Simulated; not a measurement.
## Charge state +2 of Sc_i (4-fold void) in MgSc2S4 (Fd-3m)

Aim: the structure, spin and electronic states of Sc_i (4-fold void) in MgSc2S4 (Fd-3m) with charge +2. The model is a cell of 56 host atoms with 1 Sc put in.

Program: an electronic-structure code. Level of theory: plane-wave PAW DFT, PBEsol; relaxation and single points of a defect supercell at fixed charge in a uniform background. Results are calculated unless marked as measured.

## Step 1: The starting structure

The cell holds 57 atoms: 8 Mg, 17 Sc and 32 S. Its edges and angles: a = 10.581 Å, b = 10.581 Å, c = 10.581 Å, α = 90.0°, β = 90.0°, γ = 90.0°. It derives from MgSc2S4 (space group Fd-3m). Nearest the centre at fractional (0.162, 0.125, 0.088): Sc57 at 0.00 Å, Mg1 at 2.36 Å, Mg5 at 2.36 Å, S25 at 2.36 Å, S49 at 2.36 Å, S53 at 2.79 Å, S46 at 2.79 Å, S37 at 3.16 Å. The cell carries charge +2.

Known beforehand: the electronic dielectric constant, 6.61, and the static one, 15.67, from a response run on this crystal (DFPT, PBEsol) at that run's own cell.

The cell's shortest repeat is 10.6 Å.

The total moment is held at 1 μB.

## Step 2: Geometry, PBEsol

Random displacements of about 0.05 Å break the site symmetry at the start, so that the relaxation can reach a distorted minimum if there is one. Forces are taken at one point at (¼, ¼, ¼). The cell holds 2 electrons fewer than the neutral one, with a uniform background that keeps it neutral on the whole. The electron count is odd, so at least one spin is unpaired; this run locks the moment at 1 μB.

Contents of qp2_M1.relax/input.yaml:

```yaml
crystal:
  lattice:
    - [10.58071308, 0.0, 0.0]
    - [0.0, 10.58071308, 0.0]
    - [0.0, 0.0, 10.58071308]
  atoms:
    - { symbol: Mg, position: [0.0, 0.0, 0.0] }
    - { symbol: Mg, position: [0.0, 0.5, 0.5] }
    - { symbol: Mg, position: [0.5, 0.0, 0.5] }
    - { symbol: Mg, position: [0.5, 0.5, 0.0] }
    - { symbol: Mg, position: [0.25, 0.25, 0.25] }
    - { symbol: Mg, position: [0.25, 0.75, 0.75] }
    - { symbol: Mg, position: [0.75, 0.25, 0.75] }
    - { symbol: Mg, position: [0.75, 0.75, 0.25] }
    - { symbol: Sc, position: [0.125, 0.125, 0.625] }
    - { symbol: Sc, position: [0.125, 0.625, 0.125] }
    - { symbol: Sc, position: [0.625, 0.125, 0.125] }
    - { symbol: Sc, position: [0.625, 0.625, 0.625] }
    - { symbol: Sc, position: [0.375, 0.375, 0.625] }
    - { symbol: Sc, position: [0.375, 0.875, 0.125] }
    - { symbol: Sc, position: [0.875, 0.375, 0.125] }
    - { symbol: Sc, position: [0.875, 0.875, 0.625] }
    - { symbol: Sc, position: [0.375, 0.125, 0.875] }
    - { symbol: Sc, position: [0.375, 0.625, 0.375] }
    - { symbol: Sc, position: [0.875, 0.125, 0.375] }
    - { symbol: Sc, position: [0.875, 0.625, 0.875] }
    - { symbol: Sc, position: [0.125, 0.375, 0.875] }
    - { symbol: Sc, position: [0.125, 0.875, 0.375] }
    - { symbol: Sc, position: [0.625, 0.375, 0.375] }
    - { symbol: Sc, position: [0.625, 0.875, 0.875] }
    - { symbol: S, position: [0.38308278, 0.11691722, 0.11691722] }
    - { symbol: S, position: [0.38308278, 0.61691722, 0.61691722] }
    - { symbol: S, position: [0.88308278, 0.11691722, 0.61691722] }
    - { symbol: S, position: [0.88308278, 0.61691722, 0.11691722] }
    - { symbol: S, position: [0.36691722, 0.36691722, 0.86691722] }
    - { symbol: S, position: [0.36691722, 0.86691722, 0.36691722] }
    - { symbol: S, position: [0.86691722, 0.36691722, 0.36691722] }
    - { symbol: S, position: [0.86691722, 0.86691722, 0.86691722] }
    - { symbol: S, position: [0.36691722, 0.13308278, 0.63308278] }
    - { symbol: S, position: [0.36691722, 0.63308278, 0.13308278] }
    - { symbol: S, position: [0.86691722, 0.13308278, 0.13308278] }
    - { symbol: S, position: [0.86691722, 0.63308278, 0.63308278] }
    - { symbol: S, position: [0.11691722, 0.11691722, 0.38308278] }
    - { symbol: S, position: [0.11691722, 0.61691722, 0.88308278] }
    - { symbol: S, position: [0.61691722, 0.11691722, 0.88308278] }
    - { symbol: S, position: [0.61691722, 0.61691722, 0.38308278] }
    - { symbol: S, position: [0.38308278, 0.38308278, 0.38308278] }
    - { symbol: S, position: [0.38308278, 0.88308278, 0.88308278] }
    - { symbol: S, position: [0.88308278, 0.38308278, 0.88308278] }
    - { symbol: S, position: [0.88308278, 0.88308278, 0.38308278] }
    - { symbol: S, position: [0.13308278, 0.36691722, 0.63308278] }
    - { symbol: S, position: [0.13308278, 0.86691722, 0.13308278] }
    - { symbol: S, position: [0.63308278, 0.36691722, 0.13308278] }
    - { symbol: S, position: [0.63308278, 0.86691722, 0.63308278] }
    - { symbol: S, position: [0.13308278, 0.13308278, 0.86691722] }
    - { symbol: S, position: [0.13308278, 0.63308278, 0.36691722] }
    - { symbol: S, position: [0.63308278, 0.13308278, 0.36691722] }
    - { symbol: S, position: [0.63308278, 0.63308278, 0.86691722] }
    - { symbol: S, position: [0.11691722, 0.38308278, 0.11691722] }
    - { symbol: S, position: [0.11691722, 0.88308278, 0.61691722] }
    - { symbol: S, position: [0.61691722, 0.38308278, 0.61691722] }
    - { symbol: S, position: [0.61691722, 0.88308278, 0.11691722] }
    - { symbol: Sc, position: [0.161988, 0.125, 0.088012] }
  host:
    repeats: [1, 1, 1]
    atoms:
      - { symbol: Mg, position: [0.0, 0.0, 0.0] }
      - { symbol: Mg, position: [0.0, 0.5, 0.5] }
      # ... 54 more atoms of the perfect host
total_charge: 2
basis:
  ecutwfc: 420
  xc_grid: 2
hamiltonian:
  xc: pbesol
kpoints:
  mp_grid: { grid: [1, 1, 1], shift: [0.25, 0.25, 0.25] }
magnetization:
  spin_polarized: true
  initial_magnetization: 1
  spin_locking: { lock_magnetization: hard }
scf:
  occupations: { method: fixed }
  max_iter: 60
output:
  forces: true
  charged_corrections:
    epsilon: 6.61
    static_epsilon: 15.67
    defect_position: [0.161988, 0.125, 0.088012]
relax:
  f_tol: 0.02
  max_steps: 80
  random_displacement: { amplitude: 0.05, seed: 6408 }
checkpoint:
  write: "../qp2_M1.relax.run"
  compress: false
  write_wavefunctions: true
  write_every: 100000
```

Run with:

```console
dft run input.yaml --threads 4 --pin off --max-ram 14131MiB --backend cpu --events-out ev --progress --plain --runs-dir out
```

Numbers of over 12 decimals in the logs are rounded to 6 here.

What it wrote:

```text
[... repeated set-up lines and file paths are left out, and long positions are rounded to six places ...]
Engine: dft, aarch64-unknown-linux-gnu
Pseudopotentials: kind: paw
Pseudopotential: Mg, paw, valence charge 10, recommended cutoff 420 eV (normal), Mg.paw
Pseudopotential: Sc, paw, valence charge 11, recommended cutoff 420 eV (normal), Sc.paw
Pseudopotential: S, paw, valence charge 6, recommended cutoff 420 eV (normal), S.paw
Functional definition: PBEsol
  exchange = pbesol_x
  correlation = pbesol_c
Crystal: 57 atoms, lattice volume = 1184.527 Å³
Basis set: ecut = 420 eV, 23031 PW (Γ), exchange–correlation on 144×144×144 points (8 copies of the dense FFT grid, shifted against one another)
Bands: 286, of which v1, the nominal top of the filled ones, is band 229 counted from 1 (228 counted from 0)
Symmetry: 1 space group operations
k-points: 1
Non-local potential: Mg, projectors of the file, l = 0: 3, l = 1: 2, l = 2: 1
Non-local potential: Sc, projectors of the file, l = 0: 3, l = 1: 2, l = 2: 3, l = 3: 1
Non-local potential: S, projectors of the file, l = 0: 2, l = 1: 2, l = 2: 2
PAW form: soft (Blöchl's): semilocal exchange-correlation on the pseudo side does not see the compensation charge
PAW frozen core: Mg, regenerated for the run's functional, and the local potential with it (the file was generated under x = pbe(κ = 0.804, μ = 0.219515), c = pbe(β = 0.066725))
PAW frozen core: Sc, regenerated for the run's functional, and the local potential with it (the file was generated under x = pbe(κ = 0.804, μ = 0.219515), c = pbe(β = 0.066725))
PAW frozen core: S, regenerated for the run's functional, and the local potential with it (the file was generated under x = pbe(κ = 0.804, μ = 0.219515), c = pbe(β = 0.066725))
PAW one-centre angular grid: Mg, 110 points (default); XC on 64 Gauss nodes
PAW one-centre angular grid: Sc, 590 points (default); XC on 64 Gauss nodes
PAW one-centre angular grid: S, 110 points (default); XC on 64 Gauss nodes
Initial density: superposition of atomic densities (chi_scale 0.1, normalization cell, long waves kept (reshape's long-wave potential 0.20 eV rms))
Starting moments: Σ|m| = 1 μB on 57 of 57 sites
Initial wavefunctions: pseudopotential atomic-orbital guess
Functional: x = pbesol(κ = 0.804, μ = 0.123457), c = pbesol(β = 0.046)
SCF iter   1: F=—  HF=-79633.792670 eV  |F-HF|=—  |Δ(HF+E_count)|=         —  Δρ=2.97e-2 (↑2.96e-2 ↓2.97e-2)  dr2=1.13e2  dr2_m=1.66e-2  M=1.000 μB ∫|m|=1.008 μB  β_m=0.30  ethr=3.10e-3  ⟨swp⟩=4.0  Hψ=1524  notcnv=0  defer=108
preconditioner: auto → Resta (q_TF=auto, 2.328 Å⁻¹)  ε∞=7.5  [insulator: Δε(μ)=0.037 eV  Ē_g=6.766 eV  n_scr=250 (ndim 8)  ℏωp=17.3 eV  f_vac=0.000  ε∞_Penn≈7.5]
spin=Collinear: Resta preconditioning applied to the charge; magnetization (m = ρ↑ − ρ↓) channel mixes plain (no charge-response kernel on spin).
SCF iter   2: F=—  HF=-79625.104720 eV  |F-HF|=—  |Δ(HF+E_count)|=    8.69e0  Δρ=1.55e-2 (↑1.45e-2 ↓1.55e-2)  dr2=2.07e1  dr2_m=3.02e-2  M=1.000 μB ∫|m|=1.015 μB  β_m=0.32  ethr=3.10e-3  ⟨swp⟩=4.0  Hψ=1047  notcnv=0  defer=110
SCF iter   3: F=—  HF=-79622.541474 eV  |F-HF|=—  |Δ(HF+E_count)|=    2.56e0  Δρ=1.05e-2 (↑9.70e-3 ↓1.05e-2)  dr2=8.52e0  dr2_m=5.05e-2  M=1.000 μB ∫|m|=1.025 μB  β_m=0.58  ethr=3.10e-3  ⟨swp⟩=2.0  Hψ=917  notcnv=0  defer=107
SCF iter   4: F=—  HF=-79621.063561 eV  |F-HF|=—  |Δ(HF+E_count)|=    1.48e0  Δρ=4.07e-3 (↑4.07e-3 ↓3.05e-3)  dr2=1.26e0  dr2_m=1.11e-2  M=1.000 μB ∫|m|=1.089 μB  β_m=0.63  ethr=1.86e-3  ⟨swp⟩=3.0  Hψ=1244  notcnv=0  defer=110
SCF iter   5: F=—  HF=-79620.956886 eV  |F-HF|=—  |Δ(HF+E_count)|=   1.07e-1  Δρ=1.59e-3 (↑1.45e-3 ↓1.59e-3)  dr2=2.29e-1  dr2_m=4.01e-4  M=1.000 μB ∫|m|=1.124 μB  β_m=0.82  ethr=2.75e-4  ⟨swp⟩=3.0  Hψ=822  notcnv=0  defer=110
SCF iter   6: F=—  HF=-79620.965726 eV  |F-HF|=—  |Δ(HF+E_count)|=   8.84e-3  Δρ=5.51e-4 (↑5.51e-4 ↓4.29e-4)  dr2=1.41e-2  dr2_m=1.04e-3  M=1.000 μB ∫|m|=1.117 μB  β_m=0.91  ethr=5.01e-5  ⟨swp⟩=4.0  Hψ=922  notcnv=0  defer=111
SCF iter   7: F=—  HF=-79620.975472 eV  |F-HF|=—  |Δ(HF+E_count)|=   9.75e-3  Δρ=2.07e-4 (↑2.07e-4 ↓1.91e-4)  dr2=3.39e-3  dr2_m=1.03e-5  M=1.000 μB ∫|m|=1.112 μB  β_m=0.85  ethr=3.09e-6  ⟨swp⟩=2.5  Hψ=987  notcnv=0  defer=111
SCF iter   8: F=—  HF=-79620.976884 eV  |F-HF|=—  |Δ(HF+E_count)|=   1.41e-3  Δρ=7.44e-5 (↑7.44e-5 ↓7.28e-5)  dr2=3.23e-4  dr2_m=9.70e-6  M=1.000 μB ∫|m|=1.111 μB  β_m=0.89  ethr=7.42e-7  ⟨swp⟩=2.0  Hψ=966  notcnv=0  defer=111
SCF iter   9: F=—  HF=-79620.977123 eV  |F-HF|=—  |Δ(HF+E_count)|=   2.39e-4  Δρ=3.05e-5 (↑2.26e-5 ↓3.05e-5)  dr2=5.22e-5  dr2_m=1.28e-6  M=1.000 μB ∫|m|=1.111 μB  β_m=0.94  ethr=7.06e-8  ⟨swp⟩=2.0  Hψ=913  notcnv=0  defer=111
SCF iter  10: F=—  HF=-79620.977163 eV  |F-HF|=—  |Δ(HF+E_count)|=   4.02e-5  Δρ=1.06e-5 (↑1.06e-5 ↓7.07e-6)  dr2=4.48e-6  dr2_m=1.82e-7  M=1.000 μB ∫|m|=1.111 μB  β_m=0.89  ethr=2.19e-9  ⟨swp⟩=4.5  Hψ=1851  notcnv=0
SCF iter  11: F=-79620.977164 eV  HF=-79620.977164 eV  |F-HF|=2.78e-7  |Δ(HF+E_count)|=   8.29e-7  Δρ=3.11e-6 (↑3.11e-6 ↓2.85e-6)  dr2=6.49e-7  dr2_m=7.32e-9  M=1.000 μB ∫|m|=1.111 μB  ethr=9.81e-10  ⟨swp⟩=3.0  Hψ=1395  notcnv=0
SCF 1 converged in 11 iterations: F = -79620.977164 eV  dr2 = 6.49e-7
  greatest PAW one-centre occupation: 1.000 electrons in one spin orbital (limit 2), on the Mg atom at site 0 (counted from 0), in its partial waves of l = 0
relax step   1: F+E_penalty+E_count = -79620.97716367 eV  Δ(F+E_penalty+E_count) = +0.000e0 eV  max|allowed force component| = 3.318e0 eV/Å  Δτ_max = 0.0000 Å  (11 SCF iters, dr2 threshold 1.00e-5 eV, accepted)
[... the SCF cycles and remarks between the steps are left out from here to the last step ...]
relax step   2: F+E_penalty+E_count = -79623.56529397 eV  Δ(F+E_penalty+E_count) = -2.588e0 eV  max|allowed force component| = 1.500e0 eV/Å  Δτ_max = 0.1947 Å  (6 SCF iters, dr2 threshold 1.00e-4 eV, accepted)
relax step   3: F+E_penalty+E_count = -79624.50732308 eV  Δ(F+E_penalty+E_count) = -9.420e-1 eV  max|allowed force component| = 5.897e-1 eV/Å  Δτ_max = 0.1947 Å  (6 SCF iters, dr2 threshold 1.00e-4 eV, accepted)
relax step   4: F+E_penalty+E_count = -79624.73828647 eV  Δ(F+E_penalty+E_count) = -2.310e-1 eV  max|allowed force component| = 1.942e-1 eV/Å  Δτ_max = 0.1895 Å  (6 SCF iters, dr2 threshold 5.37e-5 eV, accepted)
relax step   5: F+E_penalty+E_count = -79624.75961630 eV  Δ(F+E_penalty+E_count) = -2.133e-2 eV  max|allowed force component| = 7.477e-2 eV/Å  Δτ_max = 0.0588 Å  (6 SCF iters, dr2 threshold 4.09e-6 eV, accepted)
relax step   6: F+E_penalty+E_count = -79624.76407222 eV  Δ(F+E_penalty+E_count) = -4.456e-3 eV  max|allowed force component| = 1.784e-2 eV/Å  Δτ_max = 0.0093 Å  (6 SCF iters, dr2 threshold 6.06e-7 eV, accepted)
iter 1 solved again at ethr=2.82e-11 eV; its pass at ethr=3.10e-3 eV (dr2=1.29e-7 eV) is discarded
SCF iter   1: F=—  HF=-79624.764072 eV  |F-HF|=—  |Δ(HF+E_count)|=         —  Δρ=1.38e-6 (↑1.38e-6 ↓1.36e-6)  dr2=1.29e-7  dr2_m=4.50e-10  M=1.000 μB ∫|m|=1.102 μB  β_m=0.30  ethr=2.82e-11  ⟨swp⟩=1.0  Hψ=1396  notcnv=0  defer=104
SCF iter   2: F=-79624.764072 eV  HF=-79624.764072 eV  |F-HF|=8.98e-9  |Δ(HF+E_count)|=   7.51e-9  Δρ=1.03e-6 (↑1.02e-6 ↓1.03e-6)  dr2=7.53e-8  dr2_m=1.95e-10  M=1.000 μB ∫|m|=1.102 μB  ethr=2.19e-11  ⟨swp⟩=2.0  Hψ=1163  notcnv=0
SCF 7 converged in 2 iterations: F = -79624.764072 eV  dr2 = 7.53e-8
relax step   7: F+E_penalty+E_count = -79624.76407224 eV  Δ(F+E_penalty+E_count) = -1.998e-8 eV  max|allowed force component| = 1.785e-2 eV/Å  Δτ_max = 0.0000 Å  (2 SCF iters, accepted)
NSCF: frozen V_eff on 1 k-points
the band table was solved once a step of the walk had ended and its energy, with any forces and stress, was formed, with the checks that follow a solve (2394 applications of the Hamiltonian). They found nothing against the state; [...]
SCF converged after 2 iterations
Magnetization: 1.0000 μB (229.0000 up, 228.0000 down)
Absolute magnetization: 1.1012 μB (∫|ρ↑−ρ↓|, with the PAW one-centre terms)
Spin contamination: 0.0016 ħ² per cell (⟨S²⟩ above its minimum at these occupations)
Per-site moments (μB) at R_I (Å): [(0.00921908, 0.931335), (0.00310146, 0.996204), (0.00311465, 0.996655), [... 54 left out ...]
Free energy (F): -79624.764072 eV
Harris-Foulkes:  -79624.764072 eV  (|F-HF|=8.98e-9)
Internal energy: -79624.764072 eV  (E = F + TS)
E sigma→0 (E₀):  -79624.764072 eV
Fermi energy:    7.535126 (↑ 7.535126, ↓ 6.043444) eV
--- Per-component energies (eV) ---
  E_band       = -5910.613066
  E_kinetic    = 8484.674193
  E_local      = -34137.098255  (includes V_loc(G=0)·N_el)
  E_nonlocal   = 3053.455686
  E_hartree    = 12158.391652
  E_xc         = -5087.232178
  E_vxc        = -5312.025136  (∫ρ·V_xc dr)
  E_paw        = -36770.905373  (= ΣΔE_a)
  E_vpaw       = -2316.402096  (= ΣTr[D̂ρ^β])
  E_aug_tail   = 0.000201  (compensation charges beyond the density's cutoff)
  E_ewald      = -27330.696700
  E_core_change = 4.646701  (= ΣΔE_core)
  E_smearing   = -0.000000  (= −TS)
  E_closure    = 0.000000  (closes the sum)
  E_deformation_potential = 27.702694  (in the stress; not in F)
  Σ components = -79624.764072   (vs F -79624.764072, Δ=0.00e0)
--- Forces (eV/Å), atoms counted from 1 ---
  atom   1  Mg     0.01034933     0.00459018    -0.00397466
  atom   2  Mg    -0.00003840    -0.00339370    -0.00386886
  [... 2 atoms left out ...]
  atom   5  Mg     0.00307119     0.00435374    -0.01740329
  [... 11 atoms left out ...]
  atom  17  Sc     0.00642405    -0.00168379    -0.01126908
  [... 7 atoms left out ...]
  atom  25  S      0.00127332     0.00338788     0.00863015
  [... 9 atoms left out ...]
  atom  35  S     -0.00243998    -0.00433202    -0.00321499
  [... 1 atom left out ...]
  atom  37  S     -0.00037004     0.00134499     0.00347602
  [... 8 atoms left out ...]
  atom  46  S     -0.00837464     0.00224663    -0.00450986
  [... 2 atoms left out ...]
  atom  49  S     -0.00963191    -0.00600740     0.00097421
  [... 3 atoms left out ...]
  atom  53  S      0.00170369    -0.00571126     0.00592271
  [... 3 atoms left out ...]
  atom  57  Sc    -0.01107543     0.00058459     0.01785095
  max |Σ_I F_I| component: 3.85e-5 eV/Å
--- Charged-cell corrections in eV (Makov–Payne, q = +2.000 e, ε = 15.670) ---
  F (periodic)     = -79624.764072  (uncorrected; the corrections below are reported, never added to it)
  E_corr1          = +0.492836  (monopole, q²α_M/2εL)
  F Makov-Payne    = -79624.271236  (F + E_corr1; no measured alignment; for a localised charge, not one spread in a band: unchecked)
  no potential alignment in this run, which stands beside a crystal: run the host's input off dft write-host-input, and read the two finished runs by dft place-levels (neither reads a slab, a wire or a sheet, whose cell leaves a vacuum)
--- Band table (eV) ---
  k-point 0 ↑: bands = ["-68.3443", "-68.3432", "-68.0137", "-68.0136", [... 278 left out ...] "10.2038", "10.2981", "10.2995", "10.3199"]
  k-point 0 ↓: bands = ["-68.3390", "-68.3379", "-68.0121", "-68.0120", [... 278 left out ...] "10.2248", "10.3142", "10.3157", "10.3317"]
--- Relaxed structure (7 steps of the walk, 7 accepted, 0 SCFs on fresh bases) ---
  F+E_penalty+E_count = -79624.76407224 eV   max|allowed force component| = 1.785e-2 eV/Å
  atoms:
    - { symbol: Mg, position: [-0.026391, -0.026114, -0.026665] }
    - { symbol: Mg, position: [0.004308, 0.500994, 0.499304] }
    [... 2 atoms left out ...]
    - { symbol: Mg, position: [0.275699, 0.275747, 0.275962] }
    [... 11 atoms left out ...]
    - { symbol: Sc, position: [0.376535, 0.125293, 0.872476] }
    [... 7 atoms left out ...]
    - { symbol: S, position: [0.372792, 0.122991, 0.121024] }
    [... 9 atoms left out ...]
    - { symbol: S, position: [0.878283, 0.128188, 0.126208] }
    [... 1 atom left out ...]
    - { symbol: S, position: [0.122552, 0.122071, 0.370713] }
    [... 8 atoms left out ...]
    - { symbol: S, position: [0.128293, 0.877886, 0.126012] }
    [... 2 atoms left out ...]
    - { symbol: S, position: [0.127915, 0.127444, 0.876137] }
    [... 3 atoms left out ...]
    - { symbol: S, position: [0.123176, 0.372511, 0.120850] }
    [... 3 atoms left out ...]
    - { symbol: Sc, position: [0.125889, 0.125282, 0.122912] }
```

Elapsed: 3.3 min, on 4 threads of Arm Neoverse V1, shared host; peak memory 3.6 GiB.

Step by step:

```tsv
step	energy less that of the first step (eV)	largest force component (eV/Å)
1	0.0000	3.3177
2	-2.5881	1.5003
3	-3.5302	0.5897
4	-3.7611	0.1942
5	-3.7825	0.0748
6	-3.7869	0.0178
7	-3.7869	0.0179
```

The atoms that moved most (Å, from the sites as typed, ahead of the random displacement, the mean shift of all atoms taken out):

```tsv
atom	dx	dy	dz	length
Sc57	-0.380	0.001	0.378	0.536
Mg5	0.274	0.270	0.284	0.478
Mg1	-0.277	-0.278	-0.273	0.478
S41	0.183	0.173	0.159	0.298
S32	-0.162	-0.171	-0.182	0.297
S35	0.122	-0.054	-0.064	0.148
S37	0.062	0.053	-0.122	0.146
Sc23	0.132	0.045	0.038	0.144
```

The largest force component ends at 0.0179 eV/Å, within the tolerance of 0.02 eV/Å. The energy fell by 3.79 eV, counted from the randomly displaced start.

Neighbours of Sc57 at the end:

```tsv
atom	distance (Å)
S49	2.611
S25	2.613
S53	2.616
S46	2.618
S35	2.620
S37	2.622
Mg1	2.769
Mg5	2.769
```

(Part 1 of 2 ends here.)

[Logs are printed without paths, hosts, clocks, repeated set-up lines and the standing remarks that a program may print on its own settings, such as how far it seeks lower states.]

[Hosts, paths, dates, database ids (printed as entryN), source tags and the programs' standing remarks are cut or masked in the printed files.]

[A defect's name tells the site on which it was built; relaxed atoms can leave that site.]

[For some hosts the program warned that the k-mesh of the response run may be too coarse for force constants and the static dielectric constant; such warnings are not shown here.]
